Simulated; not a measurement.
## How many bands does the GW gap of PbI2 (P6_3mc) need?

How do accuracy and time trade against each other in G0W0 on PbI2 (P6_3mc)?

Calculated with an electronic-structure code; G0W0 on LDA, plane waves, PAW.

This is a report of a sequence of runs, with most program output left out.

### 1. The starting structure

It takes space group P6_3mc (No. 186, hexagonal). Conventional cell: a = 4.557 Å, b = 4.557 Å, c = 13.958 Å, α = 90.00°, β = 90.00°, γ = 120.00°. Pb has 6 I at 3.22 Å nearest. Nearest to I lie 3 Pb at 3.22 Å. Nearest to I lie 3 Pb at 3.22 Å. Farther neighbours and most contacts between anions are not listed.

The cell and positions come from the Crystallography Open Database and are kept as given unless a step says otherwise. This is not the form that PbI2 usually takes at ambient conditions. Spin-orbit coupling is left out unless a step names it. The default PAW set here is soft_2. Its files were made with PBE.

### 2. 207 empty bands, screening to 51 eV

Now the one-shot GW correction: screening in the RPA, then the self-energy of the levels asked for.

Contents of input.yaml:

```yaml
crystal:
  lattice:
    - [4.557, 0.0, 0.0]
    - [-2.2785, 3.946477765, 0.0]
    - [0.0, 0.0, 13.958]
  atoms:
    - { symbol: Pb, position: [0.3333333333, 0.6666666667, 0.0] }
    - { symbol: Pb, position: [0.6666666667, 0.3333333333, 0.5] }
    - { symbol: I, position: [0.3333333333, 0.6666666667, 0.367] }
    - { symbol: I, position: [0.6666666667, 0.3333333333, 0.867] }
    - { symbol: I, position: [0.0, 0.0, 0.633] }
    - { symbol: I, position: [0.0, 0.0, 0.133] }
kpoints:
  mp_grid: { grid: [6, 6, 2] }
hamiltonian:
  xc: lda
scf:
  occupations: { method: fixed }
gw:
  n_empty_bands: 207
  ecut_chi: 51
  qp_bands: [v2, c2]
  qp_kpoints: band_edges
  screening: { model: contour_deformation }
```

On the command line:

```sh
> dft run input.yaml --threads 3 --pin off --max-ram 64512MiB --backend cuda --events-out ev --progress --plain --runs-dir out --devices 1 --max-vram 24GiB  # rebuilt from the run's record
```

Run time: 30 s. Hardware: 1 × NVIDIA H100 80GB HBM3 (shared by 3 runs) with 3 threads of AMD EPYC 7R13 (Zen 3), shared host; peak memory 1.6 GiB; 43 s of CPU time.

This step gave:

```yaml
bands_summed: 255
rpa_eps_infinity_on_this_mesh_eigenvalues: 4.915, 6.639, 6.639
plane_waves_in_the_screening_matrix: 227
q_points_in_the_mesh: 72
g0w0_gap_on_the_mesh: 2.872 eV
k_of_the_valence_top: 0, 0, 0
k_of_the_conduction_bottom: 0, 0, 0
starting_gap_on_the_mesh: 2.031 eV
z_at_the_valence_top: 0.7692
z_at_the_conduction_bottom: 0.7971
least_direct_g0w0_gap_on_the_computed_points: 2.872 eV
```

The gap on the mesh goes from 2.03 eV to 2.87 eV, a correction of +0.84 eV. Between the two edge states, bare exchange in place of the xc potential would open the gap by 5.59 eV, and correlation takes back 4.75 eV.

### 3. 587 empty bands, screening to 102 eV

Bands and screening cutoff are moved together, since each hides the error of the other.

Changes to input.yaml since step 2:

```diff
@@ -19,4 +19,4 @@
 gw:
-  n_empty_bands: 207
-  ecut_chi: 51
+  n_empty_bands: 587
+  ecut_chi: 102
   qp_bands: [v2, c2]
```

Elapsed: 98 s, on 1 × NVIDIA H100 80GB HBM3 (shared by 3 runs) with 3 threads; peak memory 2.9 GiB.

This step gave:

- bands summed: 635
- RPA ε∞ on this mesh (eigenvalues): 4.909, 6.612, 6.612
- plane waves in the screening matrix: 587
- q-points in the mesh: 72
- G0W0 gap on the mesh: 3.037 eV
- k of the valence top: 0, 0, 0
- k of the conduction bottom: 0, 0, 0
- starting gap on the mesh: 2.031 eV
- Z at the valence top: 0.7643
- Z at the conduction bottom: 0.7957
- least direct G0W0 gap on the computed points: 3.037 eV

Against the run with 6×6×2 mesh, 207 empty bands, screening to 51 eV, the gap moves by +0.17 eV.

### 4. 1263 empty bands, screening to 170 eV

Changes to input.yaml since step 3:

```diff
@@ -19,4 +19,4 @@
 gw:
-  n_empty_bands: 587
-  ecut_chi: 102
+  n_empty_bands: 1263
+  ecut_chi: 170.0
   qp_bands: [v2, c2]
```

The job ended after 2.4 min (1 × NVIDIA H100 80GB HBM3 (shared by 3 runs) with 3 threads; peak memory 6.9 GiB).

Numbers from this step:

| Item | Value |
| --- | --- |
| bands summed | 1311 |
| RPA ε∞ on this mesh (eigenvalues) | 4.907, 6.608, 6.608 |
| plane waves in the screening matrix | 1265 |
| G0W0 gap on the mesh | 3.128 eV |
| k of the valence top | 0, 0, 0 |
| k of the conduction bottom | 0, 0, 0 |
| starting gap on the mesh | 2.031 eV |
| least direct G0W0 gap on the computed points | 3.128 eV |

Against the run with 6×6×2 mesh, 587 empty bands, screening to 102 eV, the gap moves by +0.09 eV.

### 5. Changing the frequency model: 6×6×2 mesh, 1263 empty bands, screening to 170 eV, plasmon pole

A plasmon pole stands in for the full frequency dependence of the screening; this run shows what that costs in accuracy.

Changes to input.yaml since step 4:

```diff
@@ -23,2 +23,2 @@
   qp_kpoints: band_edges
-  screening: { model: contour_deformation }
+  screening: { model: godby_needs }
```

It took 4.3 min on 1 × NVIDIA H100 80GB HBM3 (shared by 3 runs) with 3 threads; peak memory 14 GiB.

Numbers from this step:

```
bands summed                                 : 1311
plasmon-pole fit frequency                   : 22.96 eV
RPA ε∞ on this mesh (eigenvalues)            : 4.907, 6.608, 6.608
plane waves in the screening matrix          : 1265
G0W0 gap on the mesh                         : 3.094 eV
k of the valence top                         : 0, 0, 0
k of the conduction bottom                   : 0, 0, 0
starting gap on the mesh                     : 2.031 eV
least direct G0W0 gap on the computed points : 3.094 eV
```

Against the run with 6×6×2 mesh, 1263 empty bands, screening to 170 eV, the gap moves by −0.03 eV.

### 6. Changing the files and raising the bands: 6×6×2 mesh, 1872 empty bands, screening to 221 eV, hard PAW files

Other atomic data (hard PAW) test the pseudisation: the cutoff goes from 420 to 580 eV and the valence electrons from 96 to 112, which opens shells that were frozen. Bands and screening cutoff change too, so the step is no clean test of the files.

Changes to input.yaml since step 5:

```diff
@@ -16,2 +16,3 @@
   xc: lda
+  pseudopotentials: { kind: paw, source: dft }
 scf:
@@ -19,6 +20,6 @@
 gw:
-  n_empty_bands: 1263
-  ecut_chi: 170.0
+  n_empty_bands: 1872
+  ecut_chi: 221.0
   qp_bands: [v2, c2]
   qp_kpoints: band_edges
-  screening: { model: godby_needs }
+  screening: { model: contour_deformation }
```

Wall time 6.6 min (1 × NVIDIA H100 80GB HBM3 (shared by 3 runs) with 3 threads); peak memory 14 GiB; 11 min of CPU time.

Numbers from this step:

```
bands summed                                 : 1928
RPA ε∞ on this mesh (eigenvalues)            : 4.907, 6.606, 6.606
plane waves in the screening matrix          : 1905
G0W0 gap on the mesh                         : 3.118 eV
k of the valence top                         : 0, 0, 0
k of the conduction bottom                   : 0, 0, 0
starting gap on the mesh                     : 2.032 eV
least direct G0W0 gap on the computed points : 3.118 eV
```

Against the run with 6×6×2 mesh, 1263 empty bands, screening to 170 eV, the gap moves by −0.010 eV.

### 7. Side by side

Times are wall times on 1 × NVIDIA H100 80GB HBM3 (shared by 3 runs) with 3 threads of AMD EPYC 7R13 (Zen 3), shared host, good to a factor of about two.

| mesh | files | frequency | bands summed | cutoff (eV) | start (eV) | G0W0 (eV) | time | host memory (GiB) |
| --- | --- | --- | --- | --- | --- | --- | --- | --- |
| 6×6×2 | default PAW | contour deformation | 255 | 51 | 2.031 | 2.872 | 30 s | 1.6 |
| 6×6×2 | default PAW | contour deformation | 635 | 102 | 2.031 | 3.037 | 98 s | 2.9 |
| 6×6×2 | default PAW | contour deformation | 1311 | 170 | 2.031 | 3.128 | 2.4 min | 6.9 |
| 6×6×2 | default PAW | plasmon pole | 1311 | 170 | 2.031 | 3.094 | 4.3 min | 14 |
| 6×6×2 | hard PAW | contour deformation | 1928 | 221 | 2.032 | 3.118 | 6.6 min | 14 |

The parts of the quasiparticle energy at the two band edges (eV; QP = start + Σx + Σc − Vxc):

| run | edge | start | Σx | Σc | Vxc | Z | QP |
| --- | --- | --- | --- | --- | --- | --- | --- |
| 255 bands | valence top | 4.86 | -17.29 | 1.58 | -15.71 | 0.77 | 4.85 |
| 255 bands | conduction bottom | 6.89 | -7.53 | -3.18 | -11.54 | 0.80 | 7.72 |
| 635 bands | valence top | 4.86 | -17.29 | 1.15 | -15.71 | 0.76 | 4.42 |
| 635 bands | conduction bottom | 6.89 | -7.53 | -3.44 | -11.54 | 0.80 | 7.46 |
| 1311 bands | valence top | 4.86 | -17.29 | 0.93 | -15.71 | 0.76 | 4.21 |
| 1311 bands | conduction bottom | 6.89 | -7.53 | -3.57 | -11.54 | 0.80 | 7.33 |

### 8. Outcome

```yaml
255_bands_51_ev: 2.872 eV
635_bands_102_ev: 3.037 eV
1311_bands_170_ev: 3.128 eV
estimated_limit_in_bands_and_cutoff: 3.21 eV
mesh_and_start: 6×6×2, LDA
```

What this shows: A line in one over the bands through the two highest rungs gives 3.21 eV, +0.08 eV from the top rung; the pair below gives 3.15 eV, so the estimate is still climbing. The rungs stand 0.34 eV (255 bands), 0.17 eV (635 bands) and 0.08 eV (1311 bands) from it. From 255 to 1311 bands the gap moves by +0.26 eV while the time grows 4.8-fold. Σc changes by −0.65 eV at the valence top and −0.39 eV at the conduction bottom, so the levels themselves move more than the gap between them. The plasmon-pole model gives −0.03 eV against contour deformation, 3 % of the correction, and saved no time in this program. With hard PAW files and 1928 bands the gap is 3.12 eV; the line for the default PAW files gives 3.15 eV at that count, a difference of −0.04 eV that holds the line's own error too. The cheapest rung within 0.1 eV of this estimate is that with 1311 bands (2.4 min). Where an edge is built on 6p states of lead, bismuth or thallium, scalar-relativistic gaps usually stand too wide, by a few tenths to over one eV. The many-body steps are scalar-relativistic: spin-orbit coupling is not in them.

[Paths, hosts, dates, memory and timing lines, banners, echoed tables and standing remarks are left out of the program output.]

[Logs are printed without paths, hosts, clocks, repeated set-up lines and the standing remarks that a program may print on its own settings, such as how far it seeks lower states.]

[Runs of the session that timed out or met a known fault of the program may be left out.]

[Cells called generated may have been cut or substituted from an entry of the Crystallography Open Database or the Materials Project.]

[Hosts, paths, dates, database ids (printed as entryN), source tags and the programs' standing remarks are cut or masked in the printed files.]
